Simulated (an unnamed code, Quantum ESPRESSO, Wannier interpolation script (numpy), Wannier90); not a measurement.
# Berry curvature and Hall response of Fe, part 3 of 3

Wanted: a Wannier model of Fe with spin–orbit coupling, checked against the run, and its Hall response.

Quantum ESPRESSO and Wannier90; PBE, plane waves, spinors with spin–orbit coupling; Wannier interpolation.

So far. Step 2 (Self-consistent run): The run ends ferromagnetic, in the typed pattern.

## 10. Sums over the zone

Level of this step: Wannier interpolation of PBE plane-wave DFT on spinors with spin-orbit coupling, PseudoDojo norm-conserving fully relativistic potentials; rigid bands, intrinsic parts; majority spin along the axis (Wannier interpolation script (numpy)).

The Berry curvature peaks sharply where spin–orbit coupling splits states near the Fermi energy, so the sum is repeated on finer meshes, and a temperature smooths the occupation step.

A script takes Wannier90's subspace and gauge as they are, with no iterations of its own, and reads the exact spin matrices. Pairs of states closer than 0.02 eV are damped in the spin and orbital sums (the key broadening serves the optics alone). Meshes are rounded to multiples of the Wannier mesh, and the results are averaged over the point group, which imposes its zeros and equalities. The key l_leaves_out drops the listed p shells from the orbital operator. Vectors are given as (σ_yz, σ_zx, σ_xy). The axis is that of the majority spin, which the programs print as a positive magnetization (up less down electrons); the magnetic moment of electrons points against their spin, so papers that count along it give the other sign.

File berry.in:

```
seed = w
model = wannier90
reduce_mesh = true
fermi_energy = 18.33788
temperature = 300
threads = 16
electrons = 8
moments = -0.000 -0.000 2.242
meshes = 49 49 49  105 105 105  154 154 154
outer_window = 9.77 70.02
frozen_window = 9.77 21.34
l_leaves_out = 2  # p shells of the metals
broadening = 0.05
plane = -0.0 -0.5 -0.5  0 1 0  0 0 1
plane_points = 61
node_window = 0.2
node_mesh = 14
```

Run with:

```sh
$ python berry.py berry.in
```

The log of the run:

```text
Wannier interpolation of Berry-phase quantities

 bands 38, functions 18, k-points 343 (7 7 7), neighbours 12
 states in the outer window: 30 to 37; frozen: 10 to 12
 subspace: Omega_I = 9.9161 A^2 [...]; least singular value of the projections 2.34e-01; [...]; share on the trial orbitals 0.9850
 total spread 18.1005 A^2
   n      centre (A)                     spread (A^2)
   1    0.0000    0.0000    0.0000     1.6053
   2    0.0000    0.0000    0.0000     1.6405
   3    0.0000    0.0000    0.0000     1.5606
   4    0.0000    0.0000    0.0000     1.5918
   5    0.0000    0.0000    0.0000     1.5606
   6    0.0000    0.0000    0.0000     1.5919
[...]
sums are averaged over 16 operations of the point group (8 with time reversal)
 Fermi level of the model for 8 electrons at 300 K: 18.3397 eV (+2 meV from the typed one)
 model ready after 9 s

 anomalous Hall conductivity at the Fermi level (S/cm)
   mesh            T = 0: yz          zx          xy    |  T: yz          zx          xy       seconds   points summed
   49   49   49          0.0         0.0      -820.6  |         0.0         0.0      -753.7      11.0    117649
  105  105  105          0.0         0.0      -808.7  |         0.0         0.0      -737.2       9.9     98784
  154  154  154          0.0         0.0      -751.3  |         0.0         0.0      -715.5      25.4    286062
 mesh 49 49 49: spin Hall z:xy x:yz y:zx     118.3     589.8     579.4; orbital    2076.8    2067.7    2094.7; Nernst   0.000   0.000  -0.017
 mesh 105 105 105: spin Hall z:xy x:yz y:zx     115.1     648.6     654.5; orbital    2068.1    2071.5    2069.5; Nernst   0.000   0.000   0.158
 mesh 154 154 154: spin Hall z:xy x:yz y:zx     110.7     607.3     614.0; orbital    2069.6    2072.0    2073.7; Nernst   0.000   0.000   0.199
 largest part removed by the averaging on the shifted mesh 49 49 49 (noise of model and mesh): ahc 2, shc 197, ohc 19

 at the Fermi level, T = 300 K: states below 8.000, density of states 0.996 /eV a cell
 anomalous Nernst conductivity yz zx xy (A/(m K)):     0.000     0.000     0.199
 plasma energies xx yy zz (eV):    6.457    6.457    6.438
 spin moment of the model (muB):    0.000    0.000    2.227
 orbital moment about the atoms (muB):   0.0000   0.0000   0.0553
 spin Hall conductivity ((hbar/e) S/cm); rows current, columns field
   x         0.0        0.0        0.0
             0.0        0.0      607.3
             0.0     -614.0        0.0
   y         0.0        0.0     -607.3
             0.0        0.0        0.0
           614.0        0.0        0.0
   z         0.0      110.7        0.0
          -110.7        0.0        0.0
             0.0        0.0        0.0
 orbital (atom-centred) Hall conductivity ((hbar/e) S/cm); rows current, columns field
   x         0.0        0.0        0.0
             0.0        0.0     2072.0
             0.0    -2073.7        0.0
   y         0.0        0.0    -2072.0
             0.0        0.0        0.0
          2073.7        0.0        0.0
   z         0.0     2069.6        0.0
         -2069.6        0.0        0.0
             0.0        0.0        0.0
[...]
curvature map on 61 x 61 points: largest |Omega| x y z (A^2)        2.6        2.6       13.6

 touching points of neighbouring bands within 0.2 eV: 16 found (5 s; the search isn't exhaustive)
    k (fractional)              lower band  E-EF (eV)  Chern number
  -0.4593   0.4593   0.2585        7       0.162 line or unresolved
   0.4593  -0.4593   0.2585        7       0.162 line or unresolved
  -0.4724  -0.4724   0.4724        6       0.077       +1
   0.2562  -0.2562   0.4515        7       0.139 line or unresolved
  -0.2562   0.2562   0.4515        7       0.139 line or unresolved
  -0.3949   0.3949   0.2279        7      -0.124 line or unresolved
   0.3949  -0.3949   0.2279        7      -0.124 line or unresolved
   0.3980  -0.3980   0.2300        7      -0.106 line or unresolved
  -0.3980   0.3980   0.2300        7      -0.106 line or unresolved
  -0.4395   0.4395   0.2519        7       0.096 line or unresolved
   0.4395  -0.4395   0.2519        7       0.096 line or unresolved
  -0.2617   0.2617  -0.4738        7       0.195 line or unresolved
   0.2617  -0.2617  -0.4738        7       0.195 line or unresolved
   0.4664  -0.4664   0.2602        7       0.180 line or unresolved
   0.4294  -0.4294   0.2475        7       0.054 line or unresolved
  -0.4294   0.4294   0.2475        7       0.054 line or unresolved

 done after 64 s
```

It took 65 s on 16 threads of Arm Neoverse N1, shared host; peak memory 0.49 GiB; 13 min of CPU time.

The model follows the run's bands within 1.5 eV of the Fermi energy to 7.1 meV r.m.s. and 55 meV at worst, inside the 50 and 400 meV that were set as limits.

On the meshes from coarse to fine the Hall conductivity along the spin axis at 300 K reads -754, -737 and -715 S/cm. The last step changes it by about 3 %, in the same direction as the step before and not much less, so it is still drifting.

On the meshes from coarse to fine the spin Hall component z:xy at 300 K reads 118, 115 and 111 (hbar/e) S/cm. The last step changes it by about 4 %, in the same direction as the step before and not much less, so it is still drifting.

T = 300 K, mesh [154, 154, 154]. The anomalous Hall conductivity, xy by shift of the Fermi energy, zero at the neutral filling:

| shift of the Fermi energy (eV) | anomalous Hall conductivity, xy (S/cm) |
| --- | --- |
| -1.50 | 579 |
| -1.40 | 21.1 |
| -1.35 | -455 |
| -1.25 | -1068 |
| -1.20 | -1119 |
| -1.10 | -1139 |
| -1.00 | -1312 |
| -0.95 | -1050 |
| -0.85 | 369 |
| -0.75 | 399 |
| -0.70 | 407 |
| -0.60 | 104 |
| -0.55 | -10.9 |
| -0.45 | -240 |
| -0.35 | -505 |
| -0.30 | -662 |
| -0.20 | -654 |
| -0.10 | -669 |
| -0.05 | -692 |
| 0.00 | -716 |
| 0.05 | -706 |
| 0.10 | -624 |
| 0.20 | -612 |
| 0.30 | -657 |
| 0.35 | -572 |
| 0.45 | -432 |
| 0.55 | -409 |
| 0.60 | -395 |
| 0.70 | -383 |
| 0.75 | -385 |
| 0.85 | -362 |
| 0.95 | -360 |
| 1.00 | -367 |
| 1.10 | -370 |
| 1.20 | -378 |
| 1.25 | -387 |
| 1.35 | -402 |
| 1.40 | -413 |
| 1.50 | -446 |

T = 300 K, mesh [154, 154, 154]. Table of spin Hall conductivity, z:xy by shift of the Fermi energy, zero at the neutral filling:

| shift of the Fermi energy (eV) | spin Hall conductivity, z:xy ((hbar/e) S/cm) |
| --- | --- |
| -1.50 | -259 |
| -1.40 | -221 |
| -1.35 | -253 |
| -1.25 | -211 |
| -1.20 | -96.2 |
| -1.10 | 13.7 |
| -1.00 | 494 |
| -0.95 | 576 |
| -0.85 | 152 |
| -0.75 | 12.8 |
| -0.70 | 3.7 |
| -0.60 | 30.5 |
| -0.55 | 44 |
| -0.45 | 33.7 |
| -0.35 | -13.9 |
| -0.30 | -38.3 |
| -0.20 | 40 |
| -0.10 | 91.9 |
| -0.05 | 104 |
| 0.00 | 111 |
| 0.05 | 105 |
| 0.10 | 80.7 |
| 0.20 | 64 |
| 0.30 | 54.1 |
| 0.35 | 12.5 |
| 0.45 | -54.3 |
| 0.55 | -67.7 |
| 0.60 | -68.3 |
| 0.70 | -64.9 |
| 0.75 | -61.9 |
| 0.85 | -51.8 |
| 0.95 | -40.9 |
| 1.00 | -35.7 |
| 1.10 | -25.7 |
| 1.20 | -15.5 |
| 1.25 | -10.1 |
| 1.35 | 5.3 |
| 1.40 | 17.5 |
| 1.50 | 42.6 |

The orbital current is built from atom-centred L of d and f shells and p of p-block atoms; its size, and at times its sign, hang on that choice and on the model.

T = 300 K, mesh [154, 154, 154]. Orbital Hall conductivity, z:xy against shift of the Fermi energy, zero at the neutral filling:

| shift of the Fermi energy (eV) | orbital Hall conductivity, z:xy ((hbar/e) S/cm) |
| --- | --- |
| -1.50 | 3580 |
| -1.40 | 3392 |
| -1.35 | 3316 |
| -1.25 | 3286 |
| -1.20 | 3385 |
| -1.10 | 3521 |
| -1.00 | 3005 |
| -0.95 | 2572 |
| -0.85 | 2218 |
| -0.75 | 2188 |
| -0.70 | 2194 |
| -0.60 | 2179 |
| -0.55 | 2179 |
| -0.45 | 2206 |
| -0.35 | 2204 |
| -0.30 | 2194 |
| -0.20 | 2202 |
| -0.10 | 2152 |
| -0.05 | 2113 |
| 0.00 | 2070 |
| 0.05 | 2023 |
| 0.10 | 1980 |
| 0.20 | 1896 |
| 0.30 | 1761 |
| 0.35 | 1676 |
| 0.45 | 1675 |
| 0.55 | 1702 |
| 0.60 | 1706 |
| 0.70 | 1702 |
| 0.75 | 1697 |
| 0.85 | 1684 |
| 0.95 | 1671 |
| 1.00 | 1662 |
| 1.10 | 1644 |
| 1.20 | 1625 |
| 1.25 | 1618 |
| 1.35 | 1611 |
| 1.40 | 1616 |
| 1.50 | 1641 |

Sign(Ω) log10(1 + |Ω|/Å²), Ω along z of the filled states over k along [0.0, 1.0, 0.0] and k along [0.0, 0.0, 1.0].

Values, 12 rows by 16 columns, each cell a mean:
```
0.16 0.36 0.12 0.07 0.05 0.05 0.07 0.13 0.14 0.02 0.05 0.03 0.04 0.04 0.07 0.09
0.04 0.22 0.12 0.09 0.07 0.07 0.06 0.03 0.04 0.07 0.05 0.03 0.03 0.02 0.02 0.03
0.02 0.04 0.03 0.03 0.03 0.03 0.03 0.03 0.03 0.06 0.06 0.04 0.03 0.02 0.01 0.01
0.02 0.03 0.03 0.04 0.06 0.08 0.06 0.05 0.04 0.03 0.06 0.07 0.05 0.03 0.02 0.02
0.03 0.03 0.03 0.04 0.06 0.15 0.21 0.12 0.10 0.05 0.03 0.05 0.11 0.10 0.06 0.03
0.11 0.20 0.03 0.04 0.06 0.15 0.07 0.00 0.04 0.18 0.09 0.05 0.04 0.14 0.38 0.12
0.12 0.38 0.14 0.04 0.05 0.09 0.18 0.04 0.00 0.07 0.15 0.06 0.04 0.03 0.20 0.11
0.03 0.06 0.10 0.11 0.05 0.03 0.05 0.10 0.12 0.21 0.15 0.06 0.04 0.03 0.03 0.03
0.02 0.02 0.03 0.05 0.07 0.06 0.03 0.04 0.05 0.06 0.08 0.06 0.04 0.03 0.03 0.02
0.01 0.01 0.02 0.03 0.04 0.06 0.06 0.03 0.03 0.03 0.03 0.03 0.03 0.03 0.04 0.02
0.03 0.02 0.02 0.03 0.03 0.05 0.07 0.04 0.03 0.06 0.07 0.07 0.09 0.12 0.22 0.04
0.09 0.07 0.04 0.04 0.03 0.05 0.02 0.14 0.13 0.07 0.05 0.05 0.07 0.12 0.36 0.16
```
Columns: k along [0.0, 1.0, 0.0] from -0.5 to 0.5; rows upwards: k along [0.0, 0.0, 1.0] from -0.5 to 0.5.

Touching points found near the Fermi energy:

| k1 | k2 | k3 | lower band of the model | E - EF (eV) | Chern number (0: line or unresolved) |
| --- | --- | --- | --- | --- | --- |
| -0.4593 | 0.4593 | 0.2585 | 7 | 0.162 | 0 |
| 0.4593 | -0.4593 | 0.2585 | 7 | 0.162 | 0 |
| -0.4724 | -0.4724 | 0.4724 | 6 | 0.077 | 1 |
| 0.2562 | -0.2562 | 0.4515 | 7 | 0.139 | 0 |
| -0.2562 | 0.2562 | 0.4515 | 7 | 0.139 | 0 |
| -0.3949 | 0.3949 | 0.2279 | 7 | -0.124 | 0 |
| 0.3949 | -0.3949 | 0.2279 | 7 | -0.124 | 0 |
| 0.398 | -0.398 | 0.23 | 7 | -0.106 | 0 |
| -0.398 | 0.398 | 0.23 | 7 | -0.106 | 0 |
| -0.4395 | 0.4395 | 0.2519 | 7 | 0.096 | 0 |
| 0.4395 | -0.4395 | 0.2519 | 7 | 0.096 | 0 |
| -0.2617 | 0.2617 | -0.4738 | 7 | 0.195 | 0 |
| 0.2617 | -0.2617 | -0.4738 | 7 | 0.195 | 0 |
| 0.4664 | -0.4664 | 0.2602 | 7 | 0.18 | 0 |
| 0.4294 | -0.4294 | 0.2475 | 7 | 0.054 | 0 |
| -0.4294 | 0.4294 | 0.2475 | 7 | 0.054 | 0 |

## 11. Spin Hall conductivity by postw90

postw90 gives one component by its own formula, as a check of size and sign.

File w.win:

```
(the same file with)
berry = true
berry_task = shc
shc_method = qiao
berry_kmesh = 63 63 63
shc_alpha = 1
shc_beta = 2
shc_gamma = 3
kubo_adpt_smr = false
kubo_smr_fixed_en_width = 0.02
fermi_energy_min = 17.3379
fermi_energy_max = 19.3379
fermi_energy_step = 0.1
```

Run with:

```sh
$ OMP_NUM_THREADS=1 mpirun -n 16 postw90.x w > shc.out
```

The log of the run:

```text
[excerpt: banners, tables of k-points and intermediate centres left out]
                                    SYSTEM
                                    ------
                              Lattice Vectors (Ang)
                    a_1    -1.420163   1.420163   1.420163
                    a_2     1.420163  -1.420163   1.420163
                    a_3     1.420163   1.420163  -1.420163
                   Unit Cell Volume:      11.45710  (Ang^3)
                        Reciprocal-Space Vectors (Ang^-1)
                    b_1     0.000000   2.212135   2.212135
                    b_2     2.212135   0.000000   2.212135
                    b_3     2.212135   2.212135   0.000000
 *----------------------------------------------------------------------------*
 |   Site       Fractional Coordinate          Cartesian Coordinate (Ang)     |
 +----------------------------------------------------------------------------+
 | fe   1   0.00000   0.00000   0.00000   |    0.00000   0.00000   0.00000    |
 *----------------------------------------------------------------------------*
 *-------------------------------- POSTW90 -----------------------------------*
 |  Number of Wannier Functions               :                18             |
 |  Number of electrons per state             :                 1             |
 |  Scissor shift applied to conduction bands :             0.000             |
 |  Number of valence bands                   :       not defined             |
 |  Fermi energy     :      21 steps from   17.338 to   19.338 eV             |
 |  Output verbosity (1=low, 5=high)          :                 1             |
 |  Timing Level (1=low, 5=high)              :                 1             |
 |  Optimisation (0=memory, 3=speed)          :                 3             |
[... cut ...]
 +----------------------------------------------------------------------------+
 | Completeness relation is fully satisfied [Eq. (B1), PRB 56, 12847 (1997)]  |
 +----------------------------------------------------------------------------+
 |                  b_k Vectors (Ang^-1) and Weights (Ang^2)                  |
 |                  ----------------------------------------                  |
 |            No.         b_k(x)      b_k(y)      b_k(z)        w_b           |
 |            ---        --------------------------------     --------        |
 +----------------------------------------------------------------------------+
 |                           b_k Directions (Ang^-1)                          |
 |                           -----------------------                          |
 |            No.           x           y           z                         |
 |            ---        --------------------------------                     |
 +----------------------------------------------------------------------------+
 Reading restart information from file w.chk :
 written on   at 22:04:51 ... done
 Reading overlaps from w.mmn in get_AA_R
 Reading spin matrices from w.spn in get_SS_R : Created
 Reading spin matrices from w.spn in get_SHC_R : Created
 Reading overlaps from w.mmn in get_SHC_R
 Properties calculated in module  b e r r y
   * Spin Hall Conductivity
     Qiao's SHC (Phys.Rev.B 98.214402)
     Fermi energy scan
 Calculation started
 Interpolation grid: 63 63 63
 Using fixed smearing
       fixed smearing width    0.020 eV
 Output data files related to Spin Hall conductivity:
   * w-shc-fermiscan.dat
 All done: postw90 exiting
```

T = 0 K, mesh [63, 63, 63]. The spin Hall conductivity, z:xy by shift of the Fermi energy, zero at the Fermi energy typed for the model:

| shift of the Fermi energy (eV) | spin Hall conductivity, z:xy ((hbar/e) S/cm) |
| --- | --- |
| -1.000 | 517 |
| -0.900 | 276 |
| -0.800 | -169 |
| -0.700 | 18.1 |
| -0.600 | 45.5 |
| -0.500 | 42.1 |
| -0.400 | 29.5 |
| -0.300 | -72.5 |
| -0.200 | 50 |
| -0.100 | 47.7 |
| 0.000 | 166 |
| 0.100 | 11.4 |
| 0.200 | 148 |
| 0.300 | 385 |
| 0.400 | -44.2 |
| 0.500 | -69.4 |
| 0.600 | -81.2 |
| 0.700 | -88.9 |
| 0.800 | -73.8 |
| 0.900 | -40.2 |
| 1.000 | -41.1 |

The scan is centred on the Fermi energy typed for the model. At zero temperature and on this coarse mesh it is a rough check: at zero shift it gives 166, and the dense sum at 300 K gave 111 for this component.

## 12. Size in conductance quanta

The volume an atom is 11.46 Å³, and its cube root, d = 2.25 Å, serves as a length scale. One conductance quantum over that length gives (e²/h)/d = 3.874×10⁻⁵ S / 2.25×10⁻⁸ cm = 1722 S/cm. The computed -715 S/cm is -0.42 of that. For a sample with a resistivity of 50 μΩ cm (σ = 2×10⁴ S/cm, a value assumed for the example) the Hall angle would be -715/20000 = -3.6 %.

## 13. Results

| Property | Result |
| --- | --- |
| state | ferromagnetic |
| anomalous Hall conductivity at 300 K (yz, zx, xy) | 0, 0, -715 S/cm |
| anomalous Nernst conductivity at 300 K | 0, 0, 0.2 A/(m K), in doubt |
| spin Hall conductivity z:xy (spin:current,field) at 300 K | 111 (hbar/e) S/cm |
| Wannier functions | 18, miss along the path 7.1 meV r.m.s. near the Fermi energy |

At 300 K the intrinsic Hall conductivity along the spin axis is -715 S/cm. The spin Hall conductivity z:xy is 111 (hbar/e) S/cm (in doubt, see below). In doubt: the Nernst value (on a common mesh the model from a second program gives 0.0289 against 0.199 for one component) and the spin Hall value (on the coarsest mesh the averaging over the point group removed a part that isn't small against it). A shift of the Fermi energy by ±0.1 eV moves the largest component between -716 and -624 S/cm. The curvature on the map reaches about 14 Å². The search found 1 touching points with a Chern number within 0.2 eV of the Fermi energy; their charges sum to +1, so the list is not whole. In the results only the spin Hall component with the spin along the moments is given; where spin–orbit splittings are small, it also hangs on the damping of close pairs (0.02 eV here). Only the intrinsic part is computed; wherever there are carriers, scattering adds side-jump and skew parts of either sign. The typed magnetic state was kept.

Computed beside measured (counted along the magnetisation):

| run | computed (S/cm) | measured | ratio |
| --- | --- | --- | --- |
| PBE | 715 | 1032 | 0.69 |

**Verdict.** The last run gives 0.69 of the measured value, the right size but not more. The cited paper computes 753 S/cm itself, close to the value here, so the miss is not peculiar to this run. The direction of the moments in the measurement isn't matched here. Measured values hold side-jump and skew-scattering parts, disorder and temperature, and differ between samples; the intrinsic part is sensitive to where the functional puts states near the Fermi energy.

[Logs and program files are shortened in this print: banners, set-up blocks, solver, clock and traceback lines can be left out without a mark of their own.]

[Logs are printed without paths, hosts, clocks, repeated set-up lines and the standing remarks that a program may print on its own settings, such as how far it seeks lower states.]

[Hosts, paths, dates, database ids (printed as entryN), source tags and the programs' standing remarks are cut or masked in the printed files.]

[Where a cell is said to come from a database of computed structures, the database is the Materials Project.]

[Lattice constants of own cells that a recipe calls measured were typed without a cited source.]

[This study's Quantum ESPRESSO runs used version 7.5.]
